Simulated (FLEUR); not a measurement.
# TiCo3: energy against a fixed spin moment

How stiff is the moment of TiCo3, and are there other minima?

Calculated with FLEUR MaX-R8.1; PBE; all-electron FLAPW, Dirac cores, scalar-relativistic bands.

## 1. The structure

The structure is cubic, space group Pm-3m (No. 221). The conventional cell has a = 3.571 Å, b = 3.571 Å, c = 3.571 Å, α = 90.00°, β = 90.00°, γ = 90.00°. Nearest to Ti lie 12 Co at 2.53 Å. Nearest to Co lie 4 Ti at 2.53 Å and 8 Co at 2.53 Å. Farther neighbours are not listed.

## 2. Unconstrained state

The free run tells which range of moments is worth scanning.

inpgen writes inp.xml from crystal.txt; cutoffs, mixing, functional, smearing and local orbitals are then set in the file. The k list default-1 (kpts.xml, not shown) is a Γ-centred 10×10×10 mesh; where the ranks do not divide the number of points, some are split in two of half the weight.

Input file inp.xml:

```
<?xml version="1.0" encoding="UTF-8" standalone="no"?>
<fleurInput fleurInputVersion="0.39">
   <comment>
      TiCo3
   </comment>
   <calculationSetup>
      <cutoffs Kmax="3.6" Gmax="10.8" GmaxXC="10.8" numbands="0"/>
      <scfLoop itmax="120" minDistance="0.00002" maxIterBroyd="15" imix="Anderson" alpha="0.05" precondParam="0.0" spinf="2.0" sdNocoIR="T"/>
      <coreElectrons ctail="T" frcor="F" kcrel="0" coretail_lmax="0"/>
      <xcFunctional name="pbe" relativisticCorrections="F"/>
      <magnetism jspins="2"/>
      <soc l_soc="F" theta="0.0" phi="0.0" spav="F"/>
      <expertModes spex="0" secvar="F"/>
      <geometryOptimization l_f="F" forcealpha="1.0" forcemix="BFGS" epsdisp="0.00001" epsforce="0.00001"/>
      <ldaU l_linMix="F" mixParam="0.05" spinf="1.0"/>
   </calculationSetup>
   <cell>
      <bzIntegration valenceElectrons="63.0" mode="hist" fermiSmearingEnergy="0.00183747">
         <kPointListSelection listName="default-1"/>
         <xi:include xmlns:xi="http://www.w3.org/2001/XInclude" href="kpts.xml"> </xi:include>
      </bzIntegration>
      <xi:include xmlns:xi="http://www.w3.org/2001/XInclude" href="sym.xml"> </xi:include>
      <bulkLattice scale="1.0">
         <bravaisMatrix>
            <row-1>    6.7482119909465998     0.0000000000000000     0.0000000000000000</row-1>
            <row-2>    0.0000000000000000     6.7482119909465998     0.0000000000000000</row-2>
            <row-3>    0.0000000000000000     0.0000000000000000     6.7482119909465998</row-3>
         </bravaisMatrix>
      </bulkLattice>
   </cell>
   <atomSpecies>
      <species name="Titanium (Ti)" element="Ti" atomicNumber="22">
         <mtSphere radius="2.33" gridPoints="771" logIncrement="0.016"/>
         <atomicCutoffs lmax="8" lnonsphr="6"/>
         <electronConfig flipSpins="F">
            <coreConfig>(1s1/2) (2s1/2) (2p1/2) (2p3/2)</coreConfig>
            <valenceConfig>(3s1/2) (3p1/2) (3p3/2) (4s1/2) (3d3/2) (3d5/2)</valenceConfig>
            <stateOccupation state="(3d3/2)" spinUp="0.400000" spinDown="0.400000"/>
            <stateOccupation state="(3d5/2)" spinUp="0.600000" spinDown="0.600000"/>
         </electronConfig>
         <energyParameters s="4" p="4" d="3" f="4"/>
         <lo type="SCLO" l="0" n="3" eDeriv="0"/>
         <lo type="SCLO" l="1" n="3" eDeriv="0"/>
      </species>
      <species name="Cobalt (Co2.000" element="Co" atomicNumber="27">
         <mtSphere radius="2.33" gridPoints="771" logIncrement="0.016"/>
         <atomicCutoffs lmax="8" lnonsphr="6"/>
         <electronConfig flipSpins="F">
            <coreConfig>(1s1/2) (2s1/2) (2p1/2) (2p3/2)</coreConfig>
            <valenceConfig>(3s1/2) (3p1/2) (3p3/2) (4s1/2) (3d3/2) (3d5/2)</valenceConfig>
            <stateOccupation state="(3d3/2)" spinUp="1.5" spinDown="1.3"/>
            <stateOccupation state="(3d5/2)" spinUp="3.0" spinDown="1.2"/>
         </electronConfig>
         <energyParameters s="4" p="4" d="3" f="4"/>
         <lo type="SCLO" l="0" n="3" eDeriv="0"/>
         <lo type="SCLO" l="1" n="3" eDeriv="0"/>
      </species>
   </atomSpecies>
   <atomGroups>
      <atomGroup species="Titanium (Ti)">
         <relPos label="                   1">.0000000000 .0000000000 .0000000000</relPos>
         <force calculate="T" relaxXYZ="TTT"/>
      </atomGroup>
      <atomGroup species="Cobalt (Co2.000">
         <relPos label="                   2">.0000000000 1.000/2.000 1.000/2.000</relPos>
         <relPos label="                   3">1.000/2.000 .0000000000 1.000/2.000</relPos>
         <relPos label="                   4">1.000/2.000 1.000/2.000 .0000000000</relPos>
         <force calculate="T" relaxXYZ="TTT"/>
      </atomGroup>
   </atomGroups>
   <output dos="F" band="F" slice="F">
      <bandDOS minEnergy="-.5*Htr" maxEnergy="0.5*Htr" sigma="0.015" storeEVData="T"/>
      <plotting iplot="0" polar="F">
         <plot TwoD="T" vec1="  1.0  0.0  0.0" vec2="  0.0  1.0  0.0" vec3="  0.0  0.0  1.0" zero="  0.0  0.0  0.0" file="plot"/>
      </plotting>
      <moessbauerParams electricFieldGradient="F" isomerShift="F" coreHyperfine="F" valenceHyperfine="F"/>
   </output>
</fleurInput>
```

Input file crystal.txt:

```
TiCo3
&input film=F cartesian=F /
3.57100000000  0.00000000000  0.00000000000
0.00000000000  3.57100000000  0.00000000000
0.00000000000  0.00000000000  3.57100000000
1.8897261246
1.0 1.0 1.0

4
22 0.00000000000  0.00000000000  0.00000000000
27 0.00000000000  0.50000000000  0.50000000000 : 2.000
27 0.50000000000  0.00000000000  0.50000000000 : 2.000
27 0.50000000000  0.50000000000  0.00000000000 : 2.000

&kpt div1=10 div2=10 div3=10 gamma=T /
```

The run is started by

```sh
$ OMP_NUM_THREADS=1 inpgen -f crystal.txt > inpgen.log  # inp.xml is then edited as shown
$ OMP_NUM_THREADS=1 mpirun -n 4 fleur_MPI > fleur.log
```

Output:

```text
Welcome to FLEUR        (www.flapw.de)
      MaX-Release 8.1          (www.max-centre.eu)

 ========== k-point set info ==========
 Selected k-point list: default-1
 k-point list type: mesh
 10 x 10 x 10
 Number of k points: 56

 ------------Calculation Setup---------------------------
 Number of MPI-tasks      :            4
 Number of PE/node        :            4
 Number of OMP-threads    :            1
 k-points in parallel     :            4
 pe's per k-point         :            1
 No of k-point loops      :           14
 Eigenvalue solver        :       lapack
 Number of basis functions:          304
 Approximate size of matrices (H+S) per k-point:         0.001 GB
 --------------------------------------------------------
 Iteration:     1   Distance:      25.84108541 me/bohr^3
 Iteration:     2   Distance:      23.86985617 me/bohr^3
 Iteration:     3   Distance:      18.72905302 me/bohr^3
 Iteration:     4   Distance:      12.34504468 me/bohr^3
 Iteration:     5   Distance:      21.39017974 me/bohr^3
 Iteration:     6   Distance:       3.85807882 me/bohr^3
 Iteration:     7   Distance:       3.24704463 me/bohr^3
 Iteration:     8   Distance:       4.10203671 me/bohr^3
 Iteration:     9   Distance:       1.72929171 me/bohr^3
 Iteration:    10   Distance:       1.68094089 me/bohr^3
 Iteration:    11   Distance:       0.82512708 me/bohr^3
 Iteration:    12   Distance:       0.54593821 me/bohr^3
 Iteration:    13   Distance:       0.39111251 me/bohr^3
 Iteration:    14   Distance:       0.27075888 me/bohr^3
 Iteration:    15   Distance:       0.06689133 me/bohr^3
 Iteration:    16   Distance:       0.06669042 me/bohr^3
 Iteration:    17   Distance:       0.06544706 me/bohr^3
 Iteration:    18   Distance:       0.04524169 me/bohr^3
 Iteration:    19   Distance:       0.01734749 me/bohr^3
 Iteration:    20   Distance:       0.01732372 me/bohr^3
 Iteration:    21   Distance:       0.00931968 me/bohr^3
 Iteration:    22   Distance:       0.00450360 me/bohr^3
 Iteration:    23   Distance:       0.00226427 me/bohr^3
 Iteration:    24   Distance:       0.00140407 me/bohr^3
 Iteration:    25   Distance:       0.00123409 me/bohr^3
 Iteration:    26   Distance:       0.00040606 me/bohr^3
 Iteration:    27   Distance:       0.00005467 me/bohr^3
 Iteration:    28   Distance:       0.00009691 me/bohr^3
 Iteration:    29   Distance:       0.00001290 me/bohr^3

 ********************************************************************
 Run finished successfully
 Stop message:
   all done
 ********************************************************************

--- out.xml (last complete iteration) ---
<iteration numberForCurrentRun="   29" overallNumber="   29">
         <energyParameters units="Htr">
            <atomicEP atomType="1" spin="1" branch="4s" branchLowest="-1.66" branchHighest="2.48" value="0.2278385803"/>
            <atomicEP atomType="1" spin="1" branch="4p" branchLowest="-0.75" branchHighest="2.99" value="0.3362234423"/>
            <atomicEP atomType="1" spin="1" branch="3d" branchLowest="-9.99" branchHighest="0.67" value="0.3722900767"/>
            <atomicEP atomType="1" spin="1" branch="4f" branchLowest="-9.99" branchHighest="3.30" value="0.6176230774"/>
            <loAtomicEP atomType="1" spin="1" branch="3s" branchLowest="-19.13" branchHighest="-1.66" value="-1.6927049784"/>
            <loAtomicEP atomType="1" spin="1" branch="3p" branchLowest="-15.72" branchHighest="-0.75" value="-0.8220815379"/>
            <atomicEP atomType="2" spin="1" branch="4s" branchLowest="-3.13" branchHighest="1.72" value="0.2214893728"/>
            <atomicEP atomType="2" spin="1" branch="4p" branchLowest="-1.77" branchHighest="2.30" value="0.3575077558"/>
            <atomicEP atomType="2" spin="1" branch="3d" branchLowest="-9.99" branchHighest="0.41" value="0.3029049958"/>
            <atomicEP atomType="2" spin="1" branch="4f" branchLowest="-9.99" branchHighest="3.53" value="0.6741008917"/>
            <loAtomicEP atomType="2" spin="1" branch="3s" branchLowest="-32.39" branchHighest="-3.13" value="-3.1295083708"/>
            <loAtomicEP atomType="2" spin="1" branch="3p" branchLowest="-27.64" branchHighest="-1.77" value="-1.7803978126"/>
            <atomicEP atomType="1" spin="2" branch="4s" branchLowest="-1.67" branchHighest="2.47" value="0.2061419239"/>
            <atomicEP atomType="1" spin="2" branch="4p" branchLowest="-0.76" branchHighest="2.97" value="0.3142801205"/>
            <atomicEP atomType="1" spin="2" branch="3d" branchLowest="-9.99" branchHighest="0.66" value="0.3540474440"/>
            <atomicEP atomType="1" spin="2" branch="4f" branchLowest="-9.99" branchHighest="3.28" value="0.5953726851"/>
            <loAtomicEP atomType="1" spin="2" branch="3s" branchLowest="-19.13" branchHighest="-1.67" value="-1.7051092263"/>
            <loAtomicEP atomType="1" spin="2" branch="3p" branchLowest="-15.72" branchHighest="-0.76" value="-0.8347779501"/>
            <atomicEP atomType="2" spin="2" branch="4s" branchLowest="-3.08" branchHighest="1.75" value="0.2166933979"/>
            <atomicEP atomType="2" spin="2" branch="4p" branchLowest="-1.72" branchHighest="2.33" value="0.3495743117"/>
            <atomicEP atomType="2" spin="2" branch="3d" branchLowest="-9.99" branchHighest="0.46" value="0.3352410338"/>
            <atomicEP atomType="2" spin="2" branch="4f" branchLowest="-9.99" branchHighest="3.56" value="0.6639210451"/>
            <loAtomicEP atomType="2" spin="2" branch="3s" branchLowest="-32.37" branchHighest="-3.08" value="-3.0824660361"/>
            <loAtomicEP atomType="2" spin="2" branch="3p" branchLowest="-27.62" branchHighest="-1.72" value="-1.7345910554"/>
         </energyParameters>
         <bandgap value="0.0008514259" units="eV"/>
         <sumValenceSingleParticleEnergies value="-49.4592428266" units="Htr"/>
         <FermiEnergy value="0.3771175536" units="Htr"/>
         <valenceDensity>
            <mtCharges spin="1">
               <mtCharge atomType="1" total="5.0248547" s="1.1272232" p="3.0822320" d="0.7900808" f="0.0195339"/>
               <mtCharge atomType="2" total="8.6618310" s="1.2407505" p="3.2211485" d="4.1809481" f="0.0141581"/>
            </mtCharges>
            <mtCharges spin="2">
               <mtCharge atomType="1" total="5.4039947" s="1.1343312" p="3.1084887" d="1.1357523" f="0.0198861"/>
               <mtCharge atomType="2" total="7.6029162" s="1.2432082" p="3.2409347" d="3.0991823" f="0.0147326"/>
            </mtCharges>
            <spinDependentCharge spin="1" total="32.8149184" interstitial="1.8045706" mtSpheres="31.0103478"/>
            <spinDependentCharge spin="2" total="30.1850816" interstitial="1.9723383" mtSpheres="28.2127433"/>
            <totalCharge value="63.0000000000"/>
         </valenceDensity>
         <coreStates atomType="     1" atomicNumber=" 22" spin="1" kinEnergy="    396.6111298925" eigValSum="   -244.5783645660" lostElectrons=" 0.000000">
            <state n="1" l="0" j="0.5" energy="-178.2879246596" weight="1.0000000000"/>
            <state n="2" l="0" j="0.5" energy="-19.1274098671" weight="1.0000000000"/>
            <state n="2" l="1" j="0.5" energy="-15.8624048948" weight="1.0000000000"/>
            <state n="2" l="1" j="1.5" energy="-15.6503125722" weight="2.0000000000"/>
         </coreStates>
         <coreStates atomType="     1" atomicNumber=" 22" spin="2" kinEnergy="    396.5718018824" eigValSum="   -244.5907861388" lostElectrons=" 0.000000">
            <state n="1" l="0" j="0.5" energy="-178.2880873376" weight="1.0000000000"/>
            <state n="2" l="0" j="0.5" energy="-19.1309964672" weight="1.0000000000"/>
            <state n="2" l="1" j="0.5" energy="-15.8652576377" weight="1.0000000000"/>
            <state n="2" l="1" j="1.5" energy="-15.6532223482" weight="2.0000000000"/>
         </coreStates>
         <coreStates atomType="     2" atomicNumber=" 27" spin="1" kinEnergy="    624.8205173413" eigValSum="   -393.6508114277" lostElectrons=" 0.000000">
            <state n="1" l="0" j="0.5" energy="-278.3287586954" weight="1.0000000000"/>
            <state n="2" l="0" j="0.5" energy="-32.3877986269" weight="1.0000000000"/>
            <state n="2" l="1" j="0.5" energy="-28.0077643852" weight="1.0000000000"/>
            <state n="2" l="1" j="1.5" energy="-27.4632448601" weight="2.0000000000"/>
         </coreStates>
         <coreStates atomType="     2" atomicNumber=" 27" spin="2" kinEnergy="    625.0436466101" eigValSum="   -393.5784047409" lostElectrons=" 0.000000">
            <state n="1" l="0" j="0.5" energy="-278.3289149054" weight="1.0000000000"/>
            <state n="2" l="0" j="0.5" energy="-32.3655297086" weight="1.0000000000"/>
            <state n="2" l="1" j="0.5" energy="-27.9913464623" weight="1.0000000000"/>
            <state n="2" l="1" j="1.5" energy="-27.4463068323" weight="2.0000000000"/>
         </coreStates>
         <allElectronCharges>
            <spinDependentCharge spin="1" total="52.8149184" interstitial="1.8045706" mtSpheres="51.0103478"/>
            <spinDependentCharge spin="2" total="50.1850816" interstitial="1.9723383" mtSpheres="48.2127433"/>
            <totalCharge value="102.9999999989"/>
         </allElectronCharges>
         <magneticMomentsInMTSpheres units="muBohr">
            <globalMagMoment atomType="1" vec="0.00000   0.00000  -0.37914"/>
            <localMagMoment atomType="1" vec="0.00000   0.00000  -0.37914"/>
            <globalMagMoment atomType="2" vec="0.00000   0.00000   1.05891"/>
            <localMagMoment atomType="2" vec="0.00000   0.00000   1.05891"/>
         </magneticMomentsInMTSpheres>
         <moessbauerParams unitsHFF="kG" unitsIS="e/bohr^3" unitsEFG="Htr/bohr^2">
         </moessbauerParams>
         <totalEnergy value="    -5034.2819082720" units="Htr">
            <sumOfEigenvalues value="    -2900.3160420372">
               <coreElectrons value="-2850.8567992105"/>
               <valenceElectrons value="-49.4592428266"/>
            </sumOfEigenvalues>
            <densityCoulombPotentialIntegral value="-7717.6316611925"/>
            <densityEffectivePotentialIntegral value="-8004.9627166738"/>
            <chargeDenXCDenIntegral value="-221.3574285631"/>
            <FockExchangeEnergyValence value="0.0000000000"/>
            <FockExchangeEnergyCore value="0.0000000000"/>
            <atomTypeDependentContributions atomType="1">
               <electronNucleiInteractionDifferentMTs value="1011.3756994094"/>
               <MadelungTerm value="-10.5636861256"/>
            </atomTypeDependentContributions>
            <atomTypeDependentContributions atomType="2">
               <electronNucleiInteractionDifferentMTs value="5009.4500057805"/>
               <MadelungTerm value="-27.3659324338"/>
            </atomTypeDependentContributions>
            <tkbTimesEntropy value="0.0013632723"/>
            <freeEnergy value="-5034.2832715443"/>
            <extrapolationTo0K value="-5034.2825899082"/>
         </totalEnergy>
         <densityConvergence units="me/bohr^3">
            <chargeDensity spin="1" distance="0.0000097855"/>
            <chargeDensity spin="2" distance="0.0000044959"/>
            <overallChargeDensity distance="0.0000080955"/>
            <spinDensity distance="0.0000128997"/>
         </densityConvergence>
      </iteration>
```

Wall time 27 s (4 MPI ranks of Intel Xeon 6975P-C (Granite Rapids), shared host); peak memory 0.26 GiB; 1.8 min of CPU time.

Spin moment in the muffin-tin sphere by atom:

| atom | spin moment in the muffin-tin sphere (μB) |
| --- | --- |
| Ti1 | -0.38 |
| Co2 | 1.06 |
| Co3 | 1.06 |
| Co4 | 1.06 |

Numbers from this step:

| Quantity | Value |
| --- | --- |
| free energy | -136989.8266 eV |
| program's band gap on this mesh (in a metal only a level spacing) | 8.51e-4 eV |
| magnetization | 2.630 μB |
| final state | ferromagnetic, with opposed induced moments |

After 29 cycles the largest moment stands at 1.06 μB.

## 3. No spin polarisation

inp.xml: that of step 2 with these lines changed.

```diff
@@ -10,3 +10,3 @@
       <xcFunctional name="pbe" relativisticCorrections="F"/>
-      <magnetism jspins="2"/>
+      <magnetism jspins="1"/>
       <soc l_soc="F" theta="0.0" phi="0.0" spav="F"/>
@@ -44,3 +44,3 @@
       </species>
-      <species name="Cobalt (Co2.000" element="Co" atomicNumber="27">
+      <species name="Cobalt (Co)" element="Co" atomicNumber="27">
          <mtSphere radius="2.33" gridPoints="771" logIncrement="0.016"/>
@@ -50,4 +50,4 @@
             <valenceConfig>(3s1/2) (3p1/2) (3p3/2) (4s1/2) (3d3/2) (3d5/2)</valenceConfig>
-            <stateOccupation state="(3d3/2)" spinUp="1.5" spinDown="1.3"/>
-            <stateOccupation state="(3d5/2)" spinUp="3.0" spinDown="1.2"/>
+            <stateOccupation state="(3d3/2)" spinUp="1.400000" spinDown="1.400000"/>
+            <stateOccupation state="(3d5/2)" spinUp="2.100000" spinDown="2.100000"/>
          </electronConfig>
@@ -63,3 +63,3 @@
       </atomGroup>
-      <atomGroup species="Cobalt (Co2.000">
+      <atomGroup species="Cobalt (Co)">
          <relPos label="                   2">.0000000000 1.000/2.000 1.000/2.000</relPos>
```

Input file crystal.txt:

```
TiCo3
&input film=F cartesian=F /
3.57100000000  0.00000000000  0.00000000000
0.00000000000  3.57100000000  0.00000000000
0.00000000000  0.00000000000  3.57100000000
1.8897261246
1.0 1.0 1.0

4
22 0.00000000000  0.00000000000  0.00000000000
27 0.00000000000  0.50000000000  0.50000000000
27 0.50000000000  0.00000000000  0.50000000000
27 0.50000000000  0.50000000000  0.00000000000

&kpt div1=10 div2=10 div3=10 gamma=T /
```

Output:

```text
[banner, memory and clock lines left out]
Welcome to FLEUR        (www.flapw.de)
      MaX-Release 8.1          (www.max-centre.eu)

 ========== k-point set info ==========
 Selected k-point list: default-1
 k-point list type: mesh
 10 x 10 x 10
 Number of k points: 56

 [... set-up left out ...]
 Iteration:     1   Distance:      20.35683172 me/bohr^3
 Iteration:     2   Distance:      17.16796160 me/bohr^3
 Iteration:     3   Distance:      15.01493948 me/bohr^3
 Iteration:     4   Distance:       8.35295593 me/bohr^3
 Iteration:     5   Distance:      11.45361354 me/bohr^3
 Iteration:     6   Distance:       9.68878837 me/bohr^3
 Iteration:     7   Distance:       3.31835591 me/bohr^3
 Iteration:     8   Distance:       3.64052044 me/bohr^3
[... lines left out ...]
 Iteration:    15   Distance:       0.00263698 me/bohr^3
 Iteration:    16   Distance:       0.00119361 me/bohr^3
 Iteration:    17   Distance:       0.00086315 me/bohr^3
 Iteration:    18   Distance:       0.00038530 me/bohr^3
 Iteration:    19   Distance:       0.00009154 me/bohr^3
 Iteration:    20   Distance:       0.00001458 me/bohr^3

 ********************************************************************
 Run finished successfully
 Stop message:
   all done
 ********************************************************************

--- out.xml (last complete iteration) ---
<iteration numberForCurrentRun="   20" overallNumber="   20">
         [... left out ...]
         <bandgap value="0.0201730637" units="eV"/>
         <sumValenceSingleParticleEnergies value="-49.5018876666" units="Htr"/>
         <FermiEnergy value="0.3708339322" units="Htr"/>
         [... left out ...]
         <totalEnergy value="    -5034.2806858585" units="Htr">
            <sumOfEigenvalues value="    -2900.4794617921">
               <coreElectrons value="-2850.9775741255"/>
               <valenceElectrons value="-49.5018876666"/>
            </sumOfEigenvalues>
         [... left out ...]
            <freeEnergy value="-5034.2823076681"/>
            <extrapolationTo0K value="-5034.2814967633"/>
         </totalEnergy>
         <densityConvergence units="me/bohr^3">
            <chargeDensity spin="1" distance="0.0000145824"/>
         </densityConvergence>
      </iteration>
```

Run time: 12 s. Hardware: 4 MPI ranks; peak memory 0.23 GiB.

Read from the output:

* free energy: -136989.8003 eV
* program's band gap on this mesh (in a metal only a level spacing): 0.02017 eV
* final state: non-magnetic (no spin polarisation)

Its energy lies +26.2 meV a cell from the free run's.

(Continued in part 2 of 2.)

[Logs and program files are shortened in this print: banners, set-up blocks, solver, clock and traceback lines can be left out without a mark of their own.]

[Logs are printed without paths, hosts, clocks, repeated set-up lines and the standing remarks that a program may print on its own settings, such as how far it seeks lower states.]

[Hosts, paths, dates, database ids (printed as entryN), source tags and the programs' standing remarks are cut or masked in the printed files.]

[Where a cell is said to come from a database of computed structures, the database is the Materials Project.]
